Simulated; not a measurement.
## Charge state −1 of Sn_Zn in ZnO (P6_3mc)

Wanted: the geometry of Sn_Zn at charge −1 in ZnO (P6_3mc), and the states that it brings. We take a cell of 72 host atoms with 1 Zn taken out and 1 Sn put in.

Main program and level: unnamed code; plane-wave PAW DFT, r2SCAN; relaxation and single points of a defect supercell at fixed charge in a uniform background.

## (1) Set-up

The cell holds 72 atoms: 35 Zn, 36 O and 1 Sn. Its edges and angles: a = 9.705 Å, b = 9.705 Å, c = 10.424 Å, α = 90.0°, β = 90.0°, γ = 120.0°. It derives from ZnO (space group P6_3mc). Nearest the centre at fractional (0.444, 0.556, 0.500): Sn38 at 0.00 Å, O11 at 1.97 Å, O43 at 1.97 Å, O35 at 1.97 Å, O40 at 1.98 Å, Zn9 at 3.21 Å, Zn41 at 3.21 Å, Zn13 at 3.21 Å. The cell carries charge −1.

Known beforehand: the electronic dielectric constant, (5.30, 5.30, 5.34), and the static one, (10.07, 10.07, 10.93), from a response run on this crystal (DFPT, PBEsol) at that run's own cell.

The cell's shortest repeat is 9.7 Å.

Spin is on, and the cell's moment is fixed at 1 μB.

## (2) Geometry, r2SCAN

Each atom starts 0.05 Å or so off its site in a random direction: a symmetric start keeps its symmetry, and would miss off-centre moves and Jahn–Teller distortions. Forces are taken at one point at (¼, ¼, ¼). The cell holds 1 electron more than the neutral one, with a uniform background that keeps it neutral on the whole. The electron count is odd, so at least one spin is unpaired; this run locks the moment at 1 μB.

qm1_M1.relax/input.yaml

```yaml
crystal:
  lattice:
    - [9.70468648, 0.0, 0.0]
    - [-4.85234324, 8.40450503, 0.0]
    - [0.0, 0.0, 10.424417]
  atoms:
    - { symbol: Zn, position: [0.22222222, 0.11111111, 0.25020876] }
    - { symbol: Zn, position: [0.11111111, 0.22222222, 0.00020876] }
    - { symbol: O, position: [0.22222222, 0.11111111, 0.43994624] }
    - { symbol: O, position: [0.11111111, 0.22222222, 0.18994624] }
    - { symbol: Zn, position: [0.22222222, 0.11111111, 0.75020876] }
    - { symbol: Zn, position: [0.11111111, 0.22222222, 0.50020876] }
    - { symbol: O, position: [0.22222222, 0.11111111, 0.93994624] }
    - { symbol: O, position: [0.11111111, 0.22222222, 0.68994624] }
    - { symbol: Zn, position: [0.22222222, 0.44444444, 0.25020876] }
    - { symbol: Zn, position: [0.11111111, 0.55555556, 0.00020876] }
    - { symbol: O, position: [0.22222222, 0.44444444, 0.43994624] }
    - { symbol: O, position: [0.11111111, 0.55555556, 0.18994624] }
    - { symbol: Zn, position: [0.22222222, 0.44444444, 0.75020876] }
    - { symbol: Zn, position: [0.11111111, 0.55555556, 0.50020876] }
    - { symbol: O, position: [0.22222222, 0.44444444, 0.93994624] }
    - { symbol: O, position: [0.11111111, 0.55555556, 0.68994624] }
    - { symbol: Zn, position: [0.22222222, 0.77777778, 0.25020876] }
    - { symbol: Zn, position: [0.11111111, 0.88888889, 0.00020876] }
    - { symbol: O, position: [0.22222222, 0.77777778, 0.43994624] }
    - { symbol: O, position: [0.11111111, 0.88888889, 0.18994624] }
    - { symbol: Zn, position: [0.22222222, 0.77777778, 0.75020876] }
    - { symbol: Zn, position: [0.11111111, 0.88888889, 0.50020876] }
    - { symbol: O, position: [0.22222222, 0.77777778, 0.93994624] }
    - { symbol: O, position: [0.11111111, 0.88888889, 0.68994624] }
    - { symbol: Zn, position: [0.55555556, 0.11111111, 0.25020876] }
    - { symbol: Zn, position: [0.44444444, 0.22222222, 0.00020876] }
    - { symbol: O, position: [0.55555556, 0.11111111, 0.43994624] }
    - { symbol: O, position: [0.44444444, 0.22222222, 0.18994624] }
    - { symbol: Zn, position: [0.55555556, 0.11111111, 0.75020876] }
    - { symbol: Zn, position: [0.44444444, 0.22222222, 0.50020876] }
    - { symbol: O, position: [0.55555556, 0.11111111, 0.93994624] }
    - { symbol: O, position: [0.44444444, 0.22222222, 0.68994624] }
    - { symbol: Zn, position: [0.55555556, 0.44444444, 0.25020876] }
    - { symbol: Zn, position: [0.44444444, 0.55555556, 0.00020876] }
    - { symbol: O, position: [0.55555556, 0.44444444, 0.43994624] }
    - { symbol: O, position: [0.44444444, 0.55555556, 0.18994624] }
    - { symbol: Zn, position: [0.55555556, 0.44444444, 0.75020876] }
    - { symbol: Sn, position: [0.44444444, 0.55555556, 0.50020876] }
    - { symbol: O, position: [0.55555556, 0.44444444, 0.93994624] }
    - { symbol: O, position: [0.44444444, 0.55555556, 0.68994624] }
    - { symbol: Zn, position: [0.55555556, 0.77777778, 0.25020876] }
    - { symbol: Zn, position: [0.44444444, 0.88888889, 0.00020876] }
    - { symbol: O, position: [0.55555556, 0.77777778, 0.43994624] }
    - { symbol: O, position: [0.44444444, 0.88888889, 0.18994624] }
    - { symbol: Zn, position: [0.55555556, 0.77777778, 0.75020876] }
    - { symbol: Zn, position: [0.44444444, 0.88888889, 0.50020876] }
    - { symbol: O, position: [0.55555556, 0.77777778, 0.93994624] }
    - { symbol: O, position: [0.44444444, 0.88888889, 0.68994624] }
    - { symbol: Zn, position: [0.88888889, 0.11111111, 0.25020876] }
    - { symbol: Zn, position: [0.77777778, 0.22222222, 0.00020876] }
    - { symbol: O, position: [0.88888889, 0.11111111, 0.43994624] }
    - { symbol: O, position: [0.77777778, 0.22222222, 0.18994624] }
    - { symbol: Zn, position: [0.88888889, 0.11111111, 0.75020876] }
    - { symbol: Zn, position: [0.77777778, 0.22222222, 0.50020876] }
    - { symbol: O, position: [0.88888889, 0.11111111, 0.93994624] }
    - { symbol: O, position: [0.77777778, 0.22222222, 0.68994624] }
    - { symbol: Zn, position: [0.88888889, 0.44444444, 0.25020876] }
    - { symbol: Zn, position: [0.77777778, 0.55555556, 0.00020876] }
    - { symbol: O, position: [0.88888889, 0.44444444, 0.43994624] }
    - { symbol: O, position: [0.77777778, 0.55555556, 0.18994624] }
    - { symbol: Zn, position: [0.88888889, 0.44444444, 0.75020876] }
    - { symbol: Zn, position: [0.77777778, 0.55555556, 0.50020876] }
    - { symbol: O, position: [0.88888889, 0.44444444, 0.93994624] }
    - { symbol: O, position: [0.77777778, 0.55555556, 0.68994624] }
    - { symbol: Zn, position: [0.88888889, 0.77777778, 0.25020876] }
    - { symbol: Zn, position: [0.77777778, 0.88888889, 0.00020876] }
    - { symbol: O, position: [0.88888889, 0.77777778, 0.43994624] }
    - { symbol: O, position: [0.77777778, 0.88888889, 0.18994624] }
    - { symbol: Zn, position: [0.88888889, 0.77777778, 0.75020876] }
    - { symbol: Zn, position: [0.77777778, 0.88888889, 0.50020876] }
    - { symbol: O, position: [0.88888889, 0.77777778, 0.93994624] }
    - { symbol: O, position: [0.77777778, 0.88888889, 0.68994624] }
  host:
    repeats: [3, 3, 2]
    atoms:
      - { symbol: Zn, position: [0.66666667, 0.33333333, 0.50041752] }
      - { symbol: Zn, position: [0.33333333, 0.66666667, 0.00041752] }
      - { symbol: O, position: [0.66666667, 0.33333333, 0.87989248] }
      - { symbol: O, position: [0.33333333, 0.66666667, 0.37989248] }
total_charge: -1
basis:
  ecutwfc: 500
  xc_grid: 2
hamiltonian:
  xc: r2scan
  pseudopotentials: { kind: paw, paw: { folder: soft_1 } }
kpoints:
  mp_grid: { grid: [1, 1, 1], shift: [0.25, 0.25, 0.25] }
magnetization:
  spin_polarized: true
  initial_magnetization: 1
  spin_locking: { lock_magnetization: hard }
scf:
  occupations: { method: fixed }
  max_iter: 100
output:
  forces: true
  charged_corrections:
    epsilon: [5.3, 5.3, 5.34]
    static_epsilon: [10.07, 10.07, 10.93]
    defect_position: [0.444444, 0.555556, 0.500209]
relax:
  f_tol: 0.02
  max_steps: 80
  random_displacement: { amplitude: 0.05, seed: 1752 }
checkpoint:
  write: "../qm1_M1.relax.run"
  compress: false
  write_wavefunctions: true
  write_every: 100000
```

The run is started by

```sh
dft run input.yaml --threads 4 --pin off --max-ram 15073MiB --backend cpu --events-out ev --progress --plain --runs-dir out
```

Numbers of over 12 decimals in the logs are rounded to 6 here.

Output:

```text
[... repeated set-up lines and file paths are left out, and long positions are rounded to six places ...]
Warning: This run holds its total moment fixed (magnetization.spin_locking.lock_magnetization: hard) and mixes its density by anderson or broyden (scf.mixing.algorithm, typed or taken by auto). [...]
Engine: dft, aarch64-unknown-linux-gnu
Pseudopotentials: kind: paw
Pseudopotential: Zn, paw, valence charge 12, recommended cutoff 500 eV (meta_gga), soft_1/Zn.paw
Pseudopotential: O, paw, valence charge 6, recommended cutoff 500 eV (meta_gga), soft_1/O.paw
Pseudopotential: Sn, paw, valence charge 14, recommended cutoff 500 eV (meta_gga), soft_1/Sn.paw
Functional definition: r2SCAN
  parameter k0 = 0.174
  parameter k1 = 0.065
  parameter a1 = 4.9479
  exchange = r2scan_x(k0 = k0, k1 = k1, a1 = a1)
  correlation = r2scan_c
Crystal: 72 atoms, lattice volume = 850.248 Å³
Basis set: ecut = 500 eV, 21561 PW (Γ), exchange–correlation on 144×144×160 points (8 copies of the dense FFT grid, shifted against one another)
Bands: 398, of which v1, the nominal top of the filled ones, is band 326 counted from 1 (325 counted from 0)
Symmetry: 1 space group operations
k-points: 1
Non-local potential: Zn, projectors of the file, l = 0: 2, l = 1: 2, l = 2: 3, l = 3: 1
Non-local potential: O, projectors of the file, l = 0: 2, l = 1: 2, l = 2: 1
Non-local potential: Sn, projectors of the file, l = 0: 2, l = 1: 2, l = 2: 2, l = 3: 1
PAW form: soft (Blöchl's): semilocal exchange-correlation on the pseudo side does not see the compensation charge
PAW frozen core: Zn, regenerated for the run's functional (the file was generated under x = pbe(κ = 0.804, μ = 0.219515), c = pbe(β = 0.066725))
PAW frozen core: O, regenerated for the run's functional (the file was generated under x = pbe(κ = 0.804, μ = 0.219515), c = pbe(β = 0.066725))
PAW frozen core: Sn, regenerated for the run's functional (the file was generated under x = pbe(κ = 0.804, μ = 0.219515), c = pbe(β = 0.066725))
PAW one-centre angular grid: Zn, 590 points (default); XC on 160 Gauss nodes
PAW one-centre angular grid: O, 302 points (default); XC on 160 Gauss nodes
PAW one-centre angular grid: Sn, 590 points (default); XC on 160 Gauss nodes
Initial density: superposition of atomic densities (chi_scale 0.1, normalization cell, long waves kept (reshape's long-wave potential 0.14 eV rms))
Starting moments: Σ|m| = 1 μB on 72 of 72 sites
Initial wavefunctions: pseudopotential atomic-orbital guess
Functional: x = r2scan, c = r2scan; τ floored in thin density (d = 2e-4 eV/Å³)
SCF iter   1: F=—  HF=-142931.422934 eV  |F-HF|=—  |Δ(HF+E_count)|=         —  Δρ=5.89e-2 (↑5.64e-2 ↓5.89e-2)  dr2=6.10e1  dr2_τ=4.10e-1  dr2_m=2.31e-2  M=1.000 μB ∫|m|=1.012 μB  β_m=1.20  ethr=3.10e-3  ⟨swp⟩=5.0  Hψ=2902  notcnv=0  defer=140
preconditioner: auto → Resta (q_TF=auto, 2.610 Å⁻¹)  ε∞=5.7  [insulator: Δε(μ)=0.245 eV  Ē_g=15.055 eV  n_scr=242 (ndim 8)  ℏωp=32.5 eV  f_vac=0.000  ε∞_Penn≈5.7]
spin=Collinear: Resta preconditioning applied to the charge; magnetization (m = ρ↑ − ρ↓) channel mixes plain (no charge-response kernel on spin).
SCF iter   2: F=—  HF=-142919.063285 eV  |F-HF|=—  |Δ(HF+E_count)|=    1.24e1  Δρ=3.07e-2 (↑3.07e-2 ↓3.04e-2)  dr2=1.96e1  dr2_τ=8.16e-2  dr2_m=8.97e-4  M=1.000 μB ∫|m|=1.077 μB  β_m=1.20  ethr=3.10e-3  ⟨swp⟩=2.0  Hψ=1443  notcnv=0  defer=139  κ⁻¹=1.0e0(r=1)
SCF iter   3: F=—  HF=-142917.083914 eV  |F-HF|=—  |Δ(HF+E_count)|=    1.98e0  Δρ=8.60e-3 (↑8.46e-3 ↓8.60e-3)  dr2=2.33e0  dr2_τ=1.46e-2  dr2_m=1.20e-3  M=1.000 μB ∫|m|=1.112 μB  β_m=1.20  ethr=3.01e-3  ⟨swp⟩=3.0  Hψ=1173  notcnv=0  defer=140  κ⁻¹=1.8e-2(r=2)
SCF iter   4: F=—  HF=-142916.714919 eV  |F-HF|=—  |Δ(HF+E_count)|=   3.69e-1  Δρ=4.11e-3 (↑3.99e-3 ↓4.11e-3)  dr2=3.99e-1  dr2_τ=5.22e-3  dr2_m=1.10e-3  M=1.000 μB ∫|m|=1.099 μB  β_m=1.20  ethr=3.58e-4  ⟨swp⟩=2.0  Hψ=1478  notcnv=0  defer=141  κ⁻¹=7.7e-3(r=3)
SCF iter   5: F=—  HF=-142916.991972 eV  |F-HF|=—  |Δ(HF+E_count)|=   2.77e-1  Δρ=3.38e-3 (↑3.38e-3 ↓3.28e-3)  dr2=1.62e-1  dr2_τ=1.28e-3  dr2_m=9.62e-5  M=1.000 μB ∫|m|=1.099 μB  β_m=1.20  ethr=6.13e-5  ⟨swp⟩=2.0  Hψ=1269  notcnv=0  defer=141  κ⁻¹=7.2e-4(r=4)
SCF iter   6: F=—  HF=-142917.071511 eV  |F-HF|=—  |Δ(HF+E_count)|=   7.95e-2  Δρ=9.37e-4 (↑6.83e-4 ↓9.37e-4)  dr2=1.65e-2  dr2_τ=1.47e-4  dr2_m=3.31e-4  M=1.000 μB ∫|m|=1.101 μB  β_m=1.20  ethr=2.49e-5  ⟨swp⟩=3.0  Hψ=1236  notcnv=0  defer=141  κ⁻¹=2.0e-4(r=5)
SCF iter   7: F=—  HF=-142917.061624 eV  |F-HF|=—  |Δ(HF+E_count)|=   9.89e-3  Δρ=4.81e-4 (↑4.81e-4 ↓4.53e-4)  dr2=4.34e-3  dr2_τ=3.78e-5  dr2_m=2.55e-5  M=1.000 μB ∫|m|=1.101 μB  β_m=1.20  ethr=2.54e-6  ⟨swp⟩=3.0  Hψ=1303  notcnv=0  defer=141  κ⁻¹=6.2e-5(r=6)
SCF iter   8: F=—  HF=-142917.062936 eV  |F-HF|=—  |Δ(HF+E_count)|=   1.31e-3  Δρ=2.99e-4 (↑2.99e-4 ↓2.87e-4)  dr2=8.97e-4  dr2_τ=1.08e-5  dr2_m=3.10e-6  M=1.000 μB ∫|m|=1.101 μB  β_m=1.20  ethr=6.67e-7  ⟨swp⟩=2.0  Hψ=1301  notcnv=0  defer=141  κ⁻¹=9.5e-6(r=7)
SCF iter   9: F=—  HF=-142917.068518 eV  |F-HF|=—  |Δ(HF+E_count)|=   5.58e-3  Δρ=2.66e-4 (↑2.62e-4 ↓2.66e-4)  dr2=9.69e-4  dr2_τ=3.38e-6  dr2_m=7.07e-7  M=1.000 μB ∫|m|=1.101 μB  β_m=1.20  ethr=1.38e-7  ⟨swp⟩=2.0  Hψ=1373  notcnv=0  defer=141  κ⁻¹=2.8e-6(r=8)
[...]
relax step  11: F+E_penalty+E_count = -142919.18177840 eV  Δ(F+E_penalty+E_count) = -7.185e-4 eV  max|allowed force component| = 4.040e-3 eV/Å  Δτ_max = 0.0073 Å  (9 SCF iters, accepted)
NSCF: frozen V_eff on 1 k-points
the band table was solved once a step of the walk had ended and its energy, with any forces and stress, was formed, with the checks that follow a solve (3141 applications of the Hamiltonian). They found nothing against the state; [...]
iter 1 solved again at ethr=1.08e-12 eV; its pass at ethr=3.10e-3 eV (dr2=7.03e-9 eV) is discarded
SCF iter   1: F=—  HF=-142919.181778 eV  |F-HF|=—  |Δ(HF+E_count)|=         —  Δρ=5.86e-7 (↑5.86e-7 ↓5.67e-7)  dr2=7.10e-9  dr2_τ=7.55e-11  dr2_m=7.71e-11  M=1.000 μB ∫|m|=1.064 μB  β_m=1.20  ethr=1.08e-12  ⟨swp⟩=2.0  Hψ=2854  notcnv=0
SCF iter   2: F=-142919.181778 eV  HF=-142919.181778 eV  |F-HF|=4.66e-10  |Δ(HF+E_count)|=  5.82e-11  Δρ=4.14e-7 (↑4.14e-7 ↓4.09e-7)  dr2=4.15e-9  dr2_τ=3.44e-11  dr2_m=4.01e-12  M=1.000 μB ∫|m|=1.064 μB  ethr=1.08e-12  ⟨swp⟩=2.0  Hψ=1455  notcnv=0
SCF 12 converged in 2 iterations: F = -142919.181778 eV  dr2 = 4.15e-9
NSCF: frozen V_eff on 1 k-points
the band table was solved once a step of the walk had ended and its energy, with any forces and stress, was formed, with the checks that follow a solve (2251 applications of the Hamiltonian). They found nothing against the state; [...]
SCF converged after 2 iterations
Stability not checked: this state was not tested for a lower state beside it, because the mixer in use, unlike msr1, does not test its closes by its own steps (another_mixer; see scf.mixing.algorithm and scf.lower_state_search)
Magnetization: 1.0000 μB (326.0000 up, 325.0000 down)
Absolute magnetization: 1.0779 μB (∫|ρ↑−ρ↓|, with the PAW one-centre terms)
Spin contamination: 0.0003 ħ² per cell (⟨S²⟩ above its minimum at these occupations)
Per-site moments (μB) at R_I (Å): [(0.00215083, 0.808059), (0.00173756, 0.799687), (0.00817223, 0.810145), [... 69 left out ...]
Free energy (F): -142919.181778 eV
Harris-Foulkes:  -142919.181778 eV  (|F-HF|=4.66e-10)
Internal energy: -142919.181778 eV  (E = F + TS)
E sigma→0 (E₀):  -142919.181778 eV
Fermi energy:    9.806344 (↑ 9.806344, ↓ 8.168505) eV
--- Per-component energies (eV) ---
  E_band       = 844.889528
  E_kinetic    = 11390.526442
  E_local      = -78948.692648  (includes V_loc(G=0)·N_el)
  E_nonlocal   = 31132.134048
  E_hartree    = 29923.725376
  E_xc         = -5106.032717
  E_vxc        = -5541.768287  (∫ρ·V_xc dr)
  E_paw        = -77483.962003  (= ΣΔE_a)
  E_vpaw       = -17361.801324  (= ΣTr[D̂ρ^β])
  E_aug_tail   = 0.011687  (compensation charges beyond the density's cutoff)
  E_vtau       = 327.029948  (kinetic-family band-sum trace: ∫τ·v_τ [+ j·A + Jᵃ·Aᵃ] dr)
  E_ewald      = -53820.085814
  E_core_change = -6.806150  (= ΣΔE_core)
  E_smearing   = -0.000000  (= −TS)
  E_closure    = 0.000000  (closes the sum)
  E_deformation_potential = -14.372711  (in the stress; not in F)
  Σ components = -142919.181778   (vs F -142919.181778, Δ=0.00e0)
--- Forces (eV/Å), atoms counted from 1 ---
  atom   1  Zn    -0.00134963    -0.00017565     0.00008137
  atom   2  Zn     0.00131138    -0.00052311     0.00161355
  [... 6 atoms left out ...]
  atom   9  Zn     0.00057386     0.00053369     0.00023306
  [... 1 atom left out ...]
  atom  11  O      0.00130641     0.00258437    -0.00041624
  [... 1 atom left out ...]
  atom  13  Zn    -0.00081297     0.00003588     0.00074261
  [... 19 atoms left out ...]
  atom  33  Zn     0.00038854    -0.00015556     0.00093146
  [... 1 atom left out ...]
  atom  35  O      0.00114860    -0.00101359     0.00080334
  [... 2 atoms left out ...]
  atom  38  Sn     0.00405007    -0.00008502    -0.00194669
  [... 1 atom left out ...]
  atom  40  O      0.00111221    -0.00102545     0.00166805
  atom  41  Zn    -0.00020414    -0.00030867     0.00046450
  [... 1 atom left out ...]
  atom  43  O     -0.00182942    -0.00064173     0.00031067
  [... 1 atom left out ...]
  atom  45  Zn    -0.00078000     0.00002409     0.00077792
  [... 27 atoms left out ...]
  max |Σ_I F_I| component: 2.74e-2 eV/Å
--- Charged-cell corrections in eV (Makov–Payne, q = -1.000 e, ε = [10.070, 10.070, 10.930]) ---
  F (periodic)     = -142919.181778  (uncorrected; the corrections below are reported, never added to it)
  E_corr1          = +0.209311  (monopole, q²α_M/2ε̄L, of the cell on which ε is isotropic)
  F Makov-Payne    = -142918.972467  (F + E_corr1; no measured alignment; for a localised charge, not one spread in a band: unchecked)
  no potential alignment in this run, which stands beside a crystal: run the host's input off dft write-host-input, and read the two finished runs by dft place-levels (neither reads a slab, a wire or a sheet, whose cell leaves a vacuum)
--- Band table (eV) ---
  k-point 0 ↑: bands = ["-13.7547", "-13.7512", "-13.4452", "-13.3987", [... 390 left out ...] "17.8278", "17.9401", "17.9815", "18.0355"]
  k-point 0 ↓: bands = ["-13.7448", "-13.7409", "-13.4384", "-13.3906", [... 390 left out ...] "17.8608", "17.9744", "18.0118", "18.0677"]
--- Relaxed structure (11 steps of the walk, 10 accepted, 0 SCFs on fresh bases) ---
  F+E_penalty+E_count = -142919.18177840 eV   max|allowed force component| = 4.040e-3 eV/Å
  atoms:
    - { symbol: Zn, position: [0.221510, 0.109178, 0.251662] }
    - { symbol: Zn, position: [0.107524, 0.215523, 0.001762] }
    [... 6 atoms left out ...]
    - { symbol: Zn, position: [0.222625, 0.444196, 0.234967] }
    [... 1 atom left out ...]
    - { symbol: O, position: [0.218428, 0.443132, 0.426592] }
    [... 1 atom left out ...]
    - { symbol: Zn, position: [0.213449, 0.439725, 0.762621] }
    [... 19 atoms left out ...]
    - { symbol: Zn, position: [0.555553, 0.443966, 0.234089] }
    [... 1 atom left out ...]
    - { symbol: O, position: [0.559413, 0.440631, 0.425366] }
    [... 2 atoms left out ...]
    - { symbol: Sn, position: [0.446077, 0.554381, 0.516438] }
    [... 1 atom left out ...]
    - { symbol: O, position: [0.443475, 0.554889, 0.768927] }
    - { symbol: Zn, position: [0.555375, 0.776879, 0.234274] }
    [... 1 atom left out ...]
    - { symbol: O, position: [0.557007, 0.781555, 0.425802] }
    [... 1 atom left out ...]
    - { symbol: Zn, position: [0.559540, 0.785161, 0.762393] }
    [... 27 atoms left out ...]
```

The job ended after 14 min (4 threads of Arm Neoverse V1, shared host; peak memory 5.1 GiB; 55 min of CPU time).

Relaxation path:

| step | energy less that of the first step (eV) | largest force component (eV/Å) |
| --- | --- | --- |
| 1 | 0.0000 | 2.2976 |
| 2 | -1.1691 | 1.1118 |
| 3 | -1.9324 | 0.4151 |
| 4 | -2.0460 | 0.1353 |
| 5 | -2.0717 | 0.2080 |
| 6 | -2.1018 | 0.1616 |
| 7 | -2.1091 | 0.0930 |
| 8 | -2.1117 | 0.0518 |
| 9 | -2.1123 | 0.0314 |
| 10 | -2.1119 | 0.0479 |
| 11 | -2.1130 | 0.0040 |

Relaxation step 10 was tried and not accepted.

The atoms that moved most (Å, from the sites as typed, ahead of the random displacement, the mean shift of all atoms taken out):

| atom | dx | dy | dz | length |
| --- | --- | --- | --- | --- |
| O40 | -0.009 | -0.003 | 0.818 | 0.818 |
| Zn34 | -0.005 | -0.001 | -0.199 | 0.199 |
| Zn33 | 0.000 | -0.001 | -0.173 | 0.173 |
| Zn41 | 0.000 | -0.004 | -0.171 | 0.171 |
| O15 | -0.100 | -0.053 | 0.129 | 0.171 |
| O35 | 0.054 | -0.029 | -0.157 | 0.169 |
| O47 | -0.004 | 0.107 | 0.127 | 0.166 |
| Sn38 | 0.019 | -0.007 | 0.164 | 0.165 |

The largest force component ends at 0.0040 eV/Å, within the tolerance of 0.02 eV/Å. The energy fell by 2.11 eV, counted from the randomly displaced start.

Neighbours of Sn38 at the end:

| atom | distance (Å) |
| --- | --- |
| O11 | 2.130 |
| O43 | 2.130 |
| O35 | 2.132 |
| O40 | 2.632 |
| Zn37 | 3.193 |
| Zn45 | 3.215 |
| Zn13 | 3.226 |
| Zn62 | 3.232 |
| Zn30 | 3.235 |
| Zn70 | 3.239 |
| Zn6 | 3.246 |
| Zn46 | 3.263 |
| Zn14 | 3.269 |

(Part 1 of 2 ends here.)

[Logs are printed without paths, hosts, clocks, repeated set-up lines and the standing remarks that a program may print on its own settings, such as how far it seeks lower states.]

[Hosts, paths, dates, database ids (printed as entryN), source tags and the programs' standing remarks are cut or masked in the printed files.]

[A defect's name tells the site on which it was built; relaxed atoms can leave that site.]

[For some hosts the program warned that the k-mesh of the response run may be too coarse for force constants and the static dielectric constant; such warnings are not shown here.]
